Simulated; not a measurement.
# AlPO4 (P3_121): V_O (site 1), q = +2, part 2 of 2

How does the lattice of AlPO4 (P3_121) respond to V_O (site 1) at charge +2, and which states lie at the filling edge? The model is a cell of 72 host atoms with 1 O taken out.

Plane-wave PAW DFT, PBEsol; relaxation and single points of a defect supercell at fixed charge in a uniform background.

So far: Set-up; Geometry, PBEsol.

### 2. Geometry, PBEsol (continued)

Level of this step: plane-wave PAW DFT, PBEsol; relaxation of all atoms of a defect supercell at fixed charge in a uniform background.

Step by step:

```tsv
step	energy less that of the first step (eV)	largest force component (eV/Å)
1	0.0000	5.0531
2	-2.0936	3.4039
3	-4.2135	1.9611
4	-5.0399	2.5472
5	-5.5359	1.4585
6	-5.8812	0.4254
7	-6.0408	0.5984
8	-6.2129	0.5679
9	-6.4118	0.5728
10	-6.5502	0.3957
11	-6.6378	0.6024
12	-6.6657	0.3184
13	-6.6928	0.0954
14	-6.6973	0.0336
15	-6.6984	0.0295
16	-6.6985	0.0087
```

The atoms that moved most (Å, from the sites as typed, ahead of the random displacement, the mean shift of all atoms taken out):

```tsv
atom	dx	dy	dz	length
Al18	-0.822	0.663	-0.882	1.376
P6	0.154	-0.557	0.278	0.641
O24	0.235	-0.134	0.194	0.333
O28	-0.171	0.219	-0.160	0.321
O68	0.167	-0.264	-0.038	0.315
Al37	0.158	-0.175	0.205	0.312
O64	0.227	-0.057	0.189	0.301
O32	0.101	0.226	-0.132	0.281
```

The largest force component ends at 0.0087 eV/Å, within the tolerance of 0.02 eV/Å. The energy fell by 6.70 eV, counted from the randomly displaced start.

Neighbours of the ideal centre at the end:

```tsv
atom	distance (Å)
P6	2.169
O12	2.503
O17	2.595
O9	2.665
O15	2.992
O30	3.073
Al18	3.122
O28	3.153
```

### 3. Single point on the relaxed structure

The relaxed structure is kept and the sampling changed to a 2×2×2 shifted mesh. This run also reports how far each state near the gap is spread.

The sampling is now a 2×2×2 shifted mesh.

Contents of qp2.point/input.yaml:

```yaml
crystal:
  checkpoint: "../qp2.relax.run"
  host: checkpoint
total_charge: 2
basis:
  ecutwfc: 420
  xc_grid: 2
hamiltonian:
  xc: pbesol
kpoints:
  mp_grid: { grid: [2, 2, 2], shift: [0.5, 0.5, 0.5] }
scf:
  occupations: { method: fermi_dirac, width: 0.01 }
  max_iter: 100
output:
  forces: true
  eigenvalues: true
  charged_corrections:
    epsilon: [2.41, 2.41, 2.45]
    static_epsilon: 4.71
    defect_position: [0.29277, 0.421418, 0.449534]
  eigenstates: { localisation: true }
  populations: true
  band_densities: [{ bands: [v1, v1] }, { bands: [c1, c1] }]
  write_density: true
  write_potential: true
  volumetric_format: npy
checkpoint:
  read: "../qp2.relax.run"
  write: "../qp2.point.run"
  compress: false
  write_wavefunctions: false
  write_every: 100000
```

Run with:

```
$ dft run input.yaml --threads 4 --pin off --max-ram 7536MiB --backend cpu --events-out ev --progress --plain --runs-dir out
```

Numbers of over 12 decimals in the logs are rounded to 6 here.

The log of the run:

```text
[...]
crystal.checkpoint: the structure is that of <dir>, a `relax` run, at its step 16: its result, under pbesol at a charge of 2 e; 71 atoms read, 0 with a starting moment; crystal.structure_sha256 for this input is
[...]
Crystal: 71 atoms, lattice volume = 946.487 Å³
Basis set: ecut = 420 eV, 18493 PW (Γ), exchange–correlation on 144×144×150 points (8 copies of the dense FFT grid, shifted against one another)
Bands: 259, of which v1, the nominal top of the filled ones, is band 188 counted from 1 (187 counted from 0)
Symmetry: 1 space group operations
[...]
k-points: 4 of 8 (time reversal used)
[...]
Stability of the state it starts from, as read at its close in the unpolarized treatment: not read negative (Ritz values of 1 − χ₀K, real part plus size of imaginary part, from 1.0 to 1.3, by its mixing steps under no symmetry)
[...]
iter 1 solved again at ethr=5.04e-7 eV; its pass at ethr=3.10e-3 eV (dr2=1.90e-3 eV) is discarded
[...]
SCF iter   5: F=-41610.170132 eV  HF=-41610.170132 eV  |F-HF|=8.14e-9  |Δ(HF+E_count)|=   6.93e-8  Δρ=2.02e-6  dr2=3.34e-8  ethr=2.66e-11  ⟨swp⟩=13.8  Hψ=7424  notcnv=0
SCF 1 converged in 5 iterations: F = -41610.170132 eV  dr2 = 3.34e-8
[...]
SCF converged after 5 iterations
Free energy (F): -41610.170132 eV
[...]
Internal energy: -41610.170132 eV  (E = F + TS)
E sigma→0 (E₀):  -41610.170132 eV
Fermi energy:    3.771302 eV
[...]
--- Forces (eV/Å), atoms counted from 1 ---
  atom   1  Al    -0.00137446    -0.00143340    -0.00127268
  atom   2  Al    -0.00287337    -0.00173287    -0.00009222
  [... 3 atoms left out ...]
  atom   6  P      0.00814331    -0.00313850    -0.00096590
  [... 2 atoms left out ...]
  atom   9  O     -0.00217116    -0.00241532    -0.00127368
  [... 2 atoms left out ...]
  atom  12  O     -0.00067279     0.00185148     0.00141212
  [... 2 atoms left out ...]
  atom  15  O     -0.00901597     0.00786681     0.00258348
  [... 1 atom left out ...]
  atom  17  O      0.00002137     0.00071518     0.00001871
  atom  18  Al    -0.00078866    -0.00365511     0.00116031
  [... 9 atoms left out ...]
  atom  28  O      0.00639750     0.00397547     0.00018735
  [... 1 atom left out ...]
  atom  30  O      0.00067540     0.00218665     0.00115394
  atom  31  O      0.00432366    -0.00147099    -0.00229574
  [... 13 atoms left out ...]
  atom  45  O      0.00063422    -0.00306044     0.00102093
  [... 26 atoms left out ...]
  max |Σ_I F_I| component: 1.30e-4 eV/Å
--- Charged-cell corrections in eV (Makov–Payne, q = +2.000 e, ε = [2.410, 2.410, 2.450] of the electrons, 4.710 with the ions) ---
[...]
E_corr1          = +3.429954  (monopole, q²α_M/2ε̄L, of the cell on which ε is isotropic)
  F Makov-Payne    = n/a  (the rows are of the electrons' constant alone; dft place-levels tells what screens the charge)
[...]
--- Band table (eV) ---
[...]
[... further k-points left out ...]
--- Löwdin populations: 71 sites ---
  site symbol       q [e]
     0     Al      1.5828
     1     Al      1.5728
  [... 3 atoms left out ...]
     5      P      2.8041
  [... 2 atoms left out ...]
     8      O      6.6568
  [... 2 atoms left out ...]
    11      O      6.6528
  [... 2 atoms left out ...]
    14      O      6.7808
  [... 1 atom left out ...]
    16      O      6.6611
    17     Al      1.5956
  [... 9 atoms left out ...]
    27      O      6.7724
  [... 1 atom left out ...]
    29      O      6.7855
    30      O      6.7857
  [... 13 atoms left out ...]
    44      O      6.7783
  [... 26 atoms left out ...]
  spilling = 0.014600 (of n_electrons = 376.000000)
--- Band densities, each state counted as filled ---
  window                                       electrons  max residual (eV)  cut levels
  bands: [v1, v1]                               2.000000             2.5e-9           0
  bands: [c1, c1]                               2.000000             6.7e-5           0
```

Run time: 59 s. Hardware: 4 threads of Arm Neoverse V2, shared host; peak memory 4.3 GiB; 3.8 min of CPU time.

The column dr2 measures how far the density is from self-consistency, as an energy; F and HF (Harris–Foulkes) agree once it is small.

Under PBEsol at a 2×2×2 shifted mesh the largest force component on this structure is 0.01 eV/Å.

From eigenstates.tsv, first k-point; energies on the run's zero. The participation number counts the atoms that a state is spread over, of 71; bands count from 0.

```tsv
spin	band	energy (eV)	occupation	participation	largest share on	share
both	182	1.883	2.00	27.2	O50	0.07
both	183	1.913	2.00	25.0	O16	0.08
both	184	1.968	2.00	24.5	O14	0.08
both	185	2.001	2.00	19.0	O71	0.12
both	186	2.036	2.00	27.3	O71	0.07
both	187	2.059	2.00	21.5	O52	0.11
both	188	5.487	0.00	3.8	P6	0.45
both	189	5.969	0.00	3.4	P6	0.49
both	190	8.212	0.00	32.4	O24	0.09
both	191	8.849	0.00	53.9	O53	0.04
both	192	9.174	0.00	51.0	O51	0.04
```

Under PBEsol at the first k-point of a 2×2×2 shifted mesh, the highest filled state is spread over 22 of 71 atoms, and the lowest empty one, 3.43 eV above it, is spread over 4 of 71 atoms.

Valence electrons by atom (Löwdin), nearest atoms first, with the excess over far atoms of the same element, which can also hold differences between inequivalent host sites (the log counts sites from 0):

```tsv
atom	distance from the centre (Å)	electrons	excess
P6	2.17	2.804	0.032
O12	2.50	6.653	-0.123
O17	2.59	6.661	-0.115
O9	2.66	6.657	-0.119
O15	2.99	6.781	0.005
O30	3.07	6.785	0.010
Al18	3.12	1.596	0.002
O28	3.15	6.772	-0.003
```

Smooth density of the highest filled band in the bc plane at fractional x = 0.293, through the centre, with atoms of Al and P and O within 0.45 Å of it.

Ten steps, logarithmic in the rise over the least value, from '0' (0.00 × 1e-2 Å⁻³) to '9' (2.60 × 1e-2 Å⁻³), each cell a mean:
```
3100000000269852011100001366
3101221002479841134320001366
0001332002578510135421000111
0001232001244300012321000000
0110010000011111100110000000
3320000000001224420000000012
6520000000001269852000000024
4310000000001368752000000013
1100000000000134421000000001
0000000000000011100001110000
0000000000000000001111220000
0000000000000000001221110121
0000000000000000000000001463
0000000000000000002332001243
0000000000000000013553100011
0000000000000000002432000000
0122100000000012221110000000
1444200000000013442000000000
2454200000000123332000000001
1333100001001256641000000001
0110000011101246541000000000
0000001011100122210000000000
0000001101111110000000010000
1000000000134431000110000023
```
Columns run along b (10.0 Å), rows up along c (11.0 Å). Atoms in or near the plane, at fractional coordinates: Al at (0.00, 0.33), Al at (0.27, 0.00), P at (0.20, 0.52), O at (0.05, 0.74), O at (0.44, 0.93), Al at (0.77, 0.00), P at (0.78, 0.50), O at (0.94, 0.46), O at (0.56, 0.72), O at (0.93, 0.95).

Smooth density of the lowest empty band in the bc plane at fractional x = 0.293, through the centre, with atoms of Al and P and O within 0.45 Å of it.

Ten steps, logarithmic in the rise over the least value, from '0' (0.00 Å⁻³) to '9' (0.32 Å⁻³), each cell a mean:
```
0000000000000000000000000000
0000000000000000000000000011
0000000000000000000000000000
0000000000000000000000000000
0000000000000000000000000000
1210000000000000000000000000
3420000000000000000000000000
1112221000000000000000000000
1245543100100000000000000000
2467874222211000000000000000
2579984354321000000000000000
1468973565431100000000000143
2245533565421000000000122266
1001221233321000000000123333
0000110122110000000000011110
0001122221100000000000000000
0001222110000000000000000000
0000111100000000000000000000
0000000000000000000000000000
0000000000000000000000000000
0000000000000000000000000000
0000000000000000000000000000
0000000000000000000000000000
0000000000000000000000000000
```
Columns run along b (10.0 Å), rows up along c (11.0 Å). Atoms in or near the plane, at fractional coordinates: Al at (0.00, 0.33), Al at (0.27, 0.00), P at (0.20, 0.52), O at (0.05, 0.74), O at (0.44, 0.93), Al at (0.77, 0.00), P at (0.78, 0.50), O at (0.94, 0.46), O at (0.56, 0.72), O at (0.93, 0.95).

Valence density in the bc plane at fractional x = 0.293, through the centre, with atoms of Al and P and O within 0.45 Å of it. It is the smooth field of the valence electrons, not physical close to the nuclei.

Ten steps, logarithmic in the rise over the least value, from '_' (0.0 e/Å³) to '@' (6.6 e/Å³), each cell a mean:
```
**--..::::--::....--++##%%##++::..::----::....--**%%@@%%
**==----======::::==**@@@@@@**==--==++++==--::--++%%@@%%
++======++++==--::--++##%%%%**====++****==--::::==++****
++==========--::....::==++++++======++==--::......::--==
****++--::::..______..::--==++++++==--::....______..--++
%%%%**==::..__________..--++####**==::..__________..--**
%%%%**--..____________..--++%%%%##==::____________..--**
++++==::........______..::==****++--..____________..::==
::::::..::::::::::..____..::----::........::::....__....
____..::--======--::..____________....::--------::......
::....::==++++++==::..______________..--==++====--------
==::..::==========::..______________::--++==--==++**##**
**--::::==++++==--..______________..::--======++##%%@@@@
**--::--==++++==::..______________..--==++++====**%%@@%%
==::::--==++==--..________________::--++++==--::--++**++
::..::--------::________________..::--====--::....::--::
::::--::::....______________..::::::::::::....____....::
==++==--..________________..--======--::....________..--
++++++--..________________::==****++==::....________..--
======::..____......______::==****++--::......______..::
::::::........::::....____..::--==--::..::::::..______..
________....::::::::....____............::::::....______
..______..::::::::::........________..::::::::..::::::::
--........::::....::--====--::..__....::......::==++**++
```
Columns run along b (10.0 Å), rows up along c (11.0 Å). Atoms in or near the plane, at fractional coordinates: Al at (0.00, 0.33), Al at (0.27, 0.00), P at (0.20, 0.52), O at (0.05, 0.74), O at (0.44, 0.93), Al at (0.77, 0.00), P at (0.78, 0.50), O at (0.94, 0.46), O at (0.56, 0.72), O at (0.93, 0.95).

### 4. Results

| Property | Result |
| --- | --- |
| charge | +2 |
| total moment | none, the run has no spin polarisation |
| energy gained in the first finished relaxation of this state as set up | 6.70 eV, from the randomly displaced start |
| largest displacement from the ideal sites | 1.38 Å |
| atoms nearest to the centre | P 2.17, O 2.50, O 2.59, O 2.66, O 2.99, O 3.07, Al 3.12 Å |
| highest filled state at the first k-point | spread over 22 of 71 atoms |
| lowest empty state at the first k-point | 3.43 eV above it, spread over 4 of 71 atoms |

At charge +2 the cell relaxes by 6.70 eV from its start (a figure that depends in part on that start) in its first finished relaxation; after the last one (PBEsol) atoms stand up to 1.38 Å from the ideal sites; at the first k-point the highest filled state is spread over 22 of 71 atoms and the lowest empty one lies 3.43 eV above it. The energy fell by 6.699 eV from the randomly displaced start; against the sites as typed, Al18 ends farthest off, by 1.38 Å, once the mean shift is taken out. Atoms in the farther half of the cell moved by 0.11 Å (median): the host may distort by itself, the coarse k-points may move its atoms, or the cell is too small for the defect's strain, so these moves and energies may not be those of an isolated defect. What this leaves open: PBEsol makes the gap too small and tends to spread out bound carriers.

[Logs are printed without paths, hosts, clocks, repeated set-up lines and the standing remarks that a program may print on its own settings, such as how far it seeks lower states.]

[Hosts, paths, dates, database ids (printed as entryN), source tags and the programs' standing remarks are cut or masked in the printed files.]

[A defect's name tells the site on which it was built; relaxed atoms can leave that site.]

[For some hosts the program warned that the k-mesh of the response run may be too coarse for force constants and the static dielectric constant; such warnings are not shown here.]
